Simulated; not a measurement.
## CdS (P6_3mc): V_S-Na_Cd, q = −1

Aim: the structure, spin and electronic states of V_S-Na_Cd in CdS (P6_3mc) with charge −1. The model is a cell of 72 host atoms with 1 site emptied and Na put on another atom's site.

Main program and level: unnamed code; plane-wave PAW DFT, r2SCAN and PBEsol; relaxation and single points of a defect supercell at fixed charge in a uniform background.

This is a report of a sequence of runs, with most program output left out.

### Step 1. Starting point

The cell holds 71 atoms: 35 Cd, 35 S and 1 Na. Its edges and angles: a = 12.492 Å, b = 12.492 Å, c = 13.535 Å, α = 90.0°, β = 90.0°, γ = 120.0°. It derives from CdS (space group P6_3mc). Nearest the centre at fractional (0.500, 0.333, 0.469): Na30 at 1.27 Å, S32 at 3.20 Å, Cd33 at 3.20 Å, S3 at 3.21 Å, Cd61 at 3.21 Å, Cd37 at 3.21 Å, S27 at 3.21 Å, Cd36 at 3.99 Å. The cell carries charge −1.

Screening for the image-charge correction: ε∞ = (6.29, 6.29, 6.38), ε0 = (9.82, 9.82, 10.49), computed on the host (DFPT, PBEsol, on the r2SCAN cell), and a cell off the functional's own equilibrium shifts the ionic part.

The cell's shortest repeat is 12.5 Å.

### Step 2. Geometry, r2SCAN

Each atom starts 0.05 Å or so off its site in a random direction: a symmetric start keeps its symmetry, and would miss off-centre moves and Jahn–Teller distortions. Forces are taken at one point at (¼, ¼, ¼). The cell holds 1 electron more than the neutral one, with a uniform background that keeps it neutral on the whole.

Contents of qm1.relax/input.yaml:

```yaml
crystal:
  lattice:
    - [12.49167814, -9.0e-08, 0.0]
    - [-6.245839, 10.81811065, 0.0]
    - [0.0, 0.0, 13.53501593]
  atoms:
    - { symbol: Cd, position: [0.22222222, 0.11111111, 0.25005261] }
    - { symbol: Cd, position: [0.11111111, 0.22222222, 5.261e-05] }
    - { symbol: S, position: [0.22222222, 0.11111111, 0.43844739] }
    - { symbol: S, position: [0.11111111, 0.22222222, 0.18844739] }
    - { symbol: Cd, position: [0.22222222, 0.11111111, 0.75005261] }
    - { symbol: Cd, position: [0.11111111, 0.22222222, 0.50005261] }
    - { symbol: S, position: [0.22222222, 0.11111111, 0.93844739] }
    - { symbol: S, position: [0.11111111, 0.22222222, 0.68844739] }
    - { symbol: Cd, position: [0.22222222, 0.44444444, 0.25005261] }
    - { symbol: Cd, position: [0.11111111, 0.55555556, 5.261e-05] }
    - { symbol: S, position: [0.22222222, 0.44444444, 0.43844739] }
    - { symbol: S, position: [0.11111111, 0.55555556, 0.18844739] }
    - { symbol: Cd, position: [0.22222222, 0.44444444, 0.75005261] }
    - { symbol: Cd, position: [0.11111111, 0.55555556, 0.50005261] }
    - { symbol: S, position: [0.22222222, 0.44444444, 0.93844739] }
    - { symbol: S, position: [0.11111111, 0.55555556, 0.68844739] }
    - { symbol: Cd, position: [0.22222222, 0.77777778, 0.25005261] }
    - { symbol: Cd, position: [0.11111111, 0.88888889, 5.261e-05] }
    - { symbol: S, position: [0.22222222, 0.77777778, 0.43844739] }
    - { symbol: S, position: [0.11111111, 0.88888889, 0.18844739] }
    - { symbol: Cd, position: [0.22222222, 0.77777778, 0.75005261] }
    - { symbol: Cd, position: [0.11111111, 0.88888889, 0.50005261] }
    - { symbol: S, position: [0.22222222, 0.77777778, 0.93844739] }
    - { symbol: S, position: [0.11111111, 0.88888889, 0.68844739] }
    - { symbol: Cd, position: [0.55555556, 0.11111111, 0.25005261] }
    - { symbol: Cd, position: [0.44444444, 0.22222222, 5.261e-05] }
    - { symbol: S, position: [0.55555556, 0.11111111, 0.43844739] }
    - { symbol: S, position: [0.44444444, 0.22222222, 0.18844739] }
    - { symbol: Cd, position: [0.55555556, 0.11111111, 0.75005261] }
    - { symbol: Na, position: [0.44444444, 0.22222222, 0.50005261] }
    - { symbol: S, position: [0.55555556, 0.11111111, 0.93844739] }
    - { symbol: S, position: [0.44444444, 0.22222222, 0.68844739] }
    - { symbol: Cd, position: [0.55555556, 0.44444444, 0.25005261] }
    - { symbol: Cd, position: [0.44444444, 0.55555556, 5.261e-05] }
    - { symbol: S, position: [0.44444444, 0.55555556, 0.18844739] }
    - { symbol: Cd, position: [0.55555556, 0.44444444, 0.75005261] }
    - { symbol: Cd, position: [0.44444444, 0.55555556, 0.50005261] }
    - { symbol: S, position: [0.55555556, 0.44444444, 0.93844739] }
    - { symbol: S, position: [0.44444444, 0.55555556, 0.68844739] }
    - { symbol: Cd, position: [0.55555556, 0.77777778, 0.25005261] }
    - { symbol: Cd, position: [0.44444444, 0.88888889, 5.261e-05] }
    - { symbol: S, position: [0.55555556, 0.77777778, 0.43844739] }
    - { symbol: S, position: [0.44444444, 0.88888889, 0.18844739] }
    - { symbol: Cd, position: [0.55555556, 0.77777778, 0.75005261] }
    - { symbol: Cd, position: [0.44444444, 0.88888889, 0.50005261] }
    - { symbol: S, position: [0.55555556, 0.77777778, 0.93844739] }
    - { symbol: S, position: [0.44444444, 0.88888889, 0.68844739] }
    - { symbol: Cd, position: [0.88888889, 0.11111111, 0.25005261] }
    - { symbol: Cd, position: [0.77777778, 0.22222222, 5.261e-05] }
    - { symbol: S, position: [0.88888889, 0.11111111, 0.43844739] }
    - { symbol: S, position: [0.77777778, 0.22222222, 0.18844739] }
    - { symbol: Cd, position: [0.88888889, 0.11111111, 0.75005261] }
    - { symbol: Cd, position: [0.77777778, 0.22222222, 0.50005261] }
    - { symbol: S, position: [0.88888889, 0.11111111, 0.93844739] }
    - { symbol: S, position: [0.77777778, 0.22222222, 0.68844739] }
    - { symbol: Cd, position: [0.88888889, 0.44444444, 0.25005261] }
    - { symbol: Cd, position: [0.77777778, 0.55555556, 5.261e-05] }
    - { symbol: S, position: [0.88888889, 0.44444444, 0.43844739] }
    - { symbol: S, position: [0.77777778, 0.55555556, 0.18844739] }
    - { symbol: Cd, position: [0.88888889, 0.44444444, 0.75005261] }
    - { symbol: Cd, position: [0.77777778, 0.55555556, 0.50005261] }
    - { symbol: S, position: [0.88888889, 0.44444444, 0.93844739] }
    - { symbol: S, position: [0.77777778, 0.55555556, 0.68844739] }
    - { symbol: Cd, position: [0.88888889, 0.77777778, 0.25005261] }
    - { symbol: Cd, position: [0.77777778, 0.88888889, 5.261e-05] }
    - { symbol: S, position: [0.88888889, 0.77777778, 0.43844739] }
    - { symbol: S, position: [0.77777778, 0.88888889, 0.18844739] }
    - { symbol: Cd, position: [0.88888889, 0.77777778, 0.75005261] }
    - { symbol: Cd, position: [0.77777778, 0.88888889, 0.50005261] }
    - { symbol: S, position: [0.88888889, 0.77777778, 0.93844739] }
    - { symbol: S, position: [0.77777778, 0.88888889, 0.68844739] }
  host:
    repeats: [3, 3, 2]
    atoms:
      - { symbol: Cd, position: [0.66666667, 0.33333333, 0.50010522] }
      - { symbol: Cd, position: [0.33333333, 0.66666667, 0.00010522] }
      - { symbol: S, position: [0.66666667, 0.33333333, 0.87689478] }
      - { symbol: S, position: [0.33333333, 0.66666667, 0.37689478] }
total_charge: -1
basis:
  ecutwfc: 500
  xc_grid: 2
hamiltonian:
  xc: r2scan
  pseudopotentials: { kind: paw, paw: { folder: soft_1 } }
kpoints:
  mp_grid: { grid: [1, 1, 1], shift: [0.25, 0.25, 0.25] }
scf:
  occupations: { method: fixed }
  max_iter: 100
output:
  forces: true
  charged_corrections:
    epsilon: [6.29, 6.29, 6.38]
    static_epsilon: [9.82, 9.82, 10.49]
    defect_position: [0.5, 0.333333, 0.46925]
relax:
  f_tol: 0.02
  max_steps: 80
  random_displacement: { amplitude: 0.05, seed: 6453 }
checkpoint:
  write: "../qm1.relax.run"
  compress: false
  write_wavefunctions: true
  write_every: 100000
```

Run with:

```sh
dft run input.yaml --threads 32 --pin off --max-ram 56524MiB --backend cuda --events-out ev --progress --plain --runs-dir out --max-vram 78GiB
```

Wall time 10 s (1 × NVIDIA GB200 with 32 threads of Arm Neoverse V2, shared host); peak memory 2.8 GiB.

Step by step:

```csv
step,energy less that of the first step (eV),largest force component (eV/Å)
1,0.0000,0.8897
2,-1.0928,0.5642
3,-1.4742,0.2570
4,-1.6173,0.0961
5,-1.6355,0.0620
6,-1.6376,0.0361
7,-1.6409,0.0084
8,-1.6409,0.0084
```

The atoms that moved most (Å, from the sites as typed, ahead of the random displacement, the mean shift of all atoms taken out):

```csv
atom,dx,dy,dz,length
Cd33,0.003,0.190,0.593,0.623
Cd37,0.474,-0.130,-0.258,0.555
Cd61,-0.472,-0.139,-0.251,0.553
S28,0.004,0.195,0.212,0.288
S39,0.086,-0.050,-0.171,0.197
S63,-0.081,-0.056,-0.168,0.195
Cd26,-0.010,0.053,0.183,0.191
Na30,-0.019,0.124,-0.113,0.168
```

The largest force component ends at 0.0085 eV/Å, within the tolerance of 0.02 eV/Å. The energy fell by 1.64 eV, counted from the randomly displaced start.

The atoms nearest to the centre after the run:

```csv
atom,distance (Å)
Na30,1.124
Cd33,2.752
Cd61,2.780
Cd37,2.786
S32,3.220
S27,3.296
S3,3.323
S28,3.732
```

### Step 3. Single point on the relaxed structure

Defect states can disperse in a cell of this size, so the energy is taken again at a 2×2×2 shifted mesh, on the relaxed structure. This run also reports how far each state near the gap is spread.

The sampling is now a 2×2×2 shifted mesh.

Contents of qm1.point/input.yaml:

```yaml
crystal:
  checkpoint: "../qm1.relax.run"
  host: checkpoint
total_charge: -1
basis:
  ecutwfc: 500
  xc_grid: 2
hamiltonian:
  xc: r2scan
  pseudopotentials: { kind: paw, paw: { folder: soft_1 } }
kpoints:
  mp_grid: { grid: [2, 2, 2], shift: [0.5, 0.5, 0.5] }
scf:
  occupations: { method: fermi_dirac, width: 0.01 }
  max_iter: 100
output:
  forces: true
  eigenvalues: true
  charged_corrections:
    epsilon: [6.29, 6.29, 6.38]
    static_epsilon: [9.82, 9.82, 10.49]
    defect_position: [0.5, 0.333333, 0.46925]
  eigenstates: { localisation: true }
  populations: true
  band_densities: [{ bands: [v1, v1] }, { bands: [c1, c1] }]
  write_density: true
  write_potential: true
  volumetric_format: npy
  elf: true
checkpoint:
  read: "../qm1.relax.run"
  write: "../qm1.point.run"
  compress: false
  write_wavefunctions: false
  write_every: 100000
```

The job ended after 8 s (1 × NVIDIA GB200 with 32 threads; peak memory 4.2 GiB).

Under r2SCAN at a 2×2×2 shifted mesh the largest force component on this structure is 0.03 eV/Å.

From eigenstates.tsv, first k-point; energies on the run's zero. The participation number counts the atoms that a state is spread over, of 71; bands count from 0.

```csv
spin,band,energy (eV),occupation,participation,largest share on,share
both,454,5.680,2.00,37.3,S27,0.07
both,455,5.695,2.00,38.1,S32,0.07
both,456,5.740,2.00,35.1,S3,0.10
both,457,5.832,2.00,43.9,S3,0.05
both,458,5.890,2.00,24.0,S27,0.11
both,459,6.068,2.00,16.7,Cd33,0.12
both,460,8.565,0.00,26.0,Cd61,0.14
both,461,8.762,0.00,15.1,Cd37,0.19
both,462,9.132,0.00,33.5,Cd33,0.10
both,463,9.367,0.00,53.2,Cd33,0.05
both,464,9.534,0.00,58.4,Cd37,0.04
```

Under r2SCAN at the first k-point of a 2×2×2 shifted mesh, the highest filled state is spread over 17 of 71 atoms, and the lowest empty one, 2.50 eV above it, is spread over 26 of 71 atoms.

### Step 4. Single point on the relaxed structure, PBEsol

PBEsol on the same structure is run to see how far the result rests on the functional, though not on the errors that semilocal functionals share; the sampling changes too, to one point at (¼, ¼, ¼), so differences hold both changes. This run also reports how far each state near the gap is spread.

The sampling is now one point at (¼, ¼, ¼).

Contents of qm1.pbesol/input.yaml:

```yaml
crystal:
  checkpoint: "../qm1.relax.run"
  host: checkpoint
total_charge: -1
basis:
  ecutwfc: 420
  xc_grid: 2
hamiltonian:
  xc: pbesol
  pseudopotentials: { kind: paw, paw: { folder: soft_1 }, xc_functional: pbe }
kpoints:
  mp_grid: { grid: [1, 1, 1], shift: [0.25, 0.25, 0.25] }
scf:
  occupations: { method: fermi_dirac, width: 0.01 }
  max_iter: 100
output:
  forces: true
  eigenvalues: true
  charged_corrections:
    epsilon: [6.29, 6.29, 6.38]
    static_epsilon: [9.82, 9.82, 10.49]
    defect_position: [0.5, 0.333333, 0.46925]
  eigenstates: { localisation: true }
  populations: true
  band_densities: [{ bands: [v1, v1] }, { bands: [c1, c1] }]
  write_density: true
  write_potential: true
  volumetric_format: npy
checkpoint:
  write: "../qm1.pbesol.run"
  compress: false
  write_wavefunctions: false
  write_every: 100000
```

Run time: 3.4 s. Hardware: 1 × NVIDIA GB200 with 32 threads; peak memory 1.7 GiB.

Under PBEsol at one point at (¼, ¼, ¼) the largest force component on this structure is 0.11 eV/Å, so it isn't at rest in these settings.

Under PBEsol at one point at (¼, ¼, ¼), the highest filled state is spread over 19 of 71 atoms, and the lowest empty one, 2.07 eV above it, is spread over 34 of 71 atoms.

From the caveats of place-levels on the r2SCAN run of this state at a 2×2×2 shifted mesh, each cut to its opening words:

- charge −1: it parts from the run at its places by a charge that spreads by about 2.6 Å along one vector (1.9 Å or more is wide), by its potential at epsilon [6.29, 6.29, [...]

### Step 5. Summary of results

```yaml
charge: −1
total_moment: none, the run has no spin polarisation
energy_gained_in_the_first_finished_relaxation_of_this_state_as_set_up: 1.64 eV, from the randomly displaced start
largest_displacement_from_the_ideal_sites_r2scan: 0.62 Å
atoms_nearest_to_the_centre_r2scan: Na 1.12, Cd 2.75, Cd 2.78, Cd 2.79, S 3.22, S 3.30, S 3.32 Å
highest_filled_state_at_the_first_k_point_r2scan_2x2x2_shifted_mesh: spread over 17 of 71 atoms
lowest_empty_state_at_the_first_k_point_r2scan_2x2x2_shifted_mesh: 2.50 eV above it, spread over 26 of 71 atoms
highest_filled_state_at_the_first_k_point_pbesol_one_point_at: spread over 19 of 71 atoms
lowest_empty_state_at_the_first_k_point_pbesol_one_point_at: 2.07 eV above it, spread over 34 of 71 atoms
```

In words: At charge −1 the cell relaxes by 1.64 eV from its start (a figure that depends in part on that start) in its first finished relaxation; after the last one (r2SCAN) atoms stand up to 0.62 Å from the ideal sites; at the first k-point (r2SCAN, 2×2×2 shifted mesh) the highest filled state is spread over 17 of 71 atoms and the lowest empty one lies 2.50 eV above it. place-levels (r2SCAN) holds charge −1 at 0 μB (lowest) and 2 μB (1.78 eV over the lowest), and puts (0/−1) at 0.80 eV (no change of the lowest state) above the valence top, with a gap of 1.63 eV. The energy fell by 1.641 eV from the randomly displaced start; against the sites as typed, Cd33 ends farthest off, by 0.62 Å, once the mean shift is taken out. Against a neutral run at the same places, place-levels reads the difference in charge as wide (2.55 Å where it is widest against the cell, wide from 1.87 Å); the carrier so read can be that of either run. Limits (r2SCAN results): r2SCAN makes the gap too small and tends to spread out bound carriers; spin–orbit coupling, which can matter with heavy atoms, is left out.

[Logs are printed without paths, hosts, clocks, repeated set-up lines and the standing remarks that a program may print on its own settings, such as how far it seeks lower states.]

[Hosts, paths, dates, database ids (printed as entryN), source tags and the programs' standing remarks are cut or masked in the printed files.]

[A defect's name tells the site on which it was built; relaxed atoms can leave that site.]

[For some hosts the program warned that the k-mesh of the response run may be too coarse for force constants and the static dielectric constant; such warnings are not shown here.]
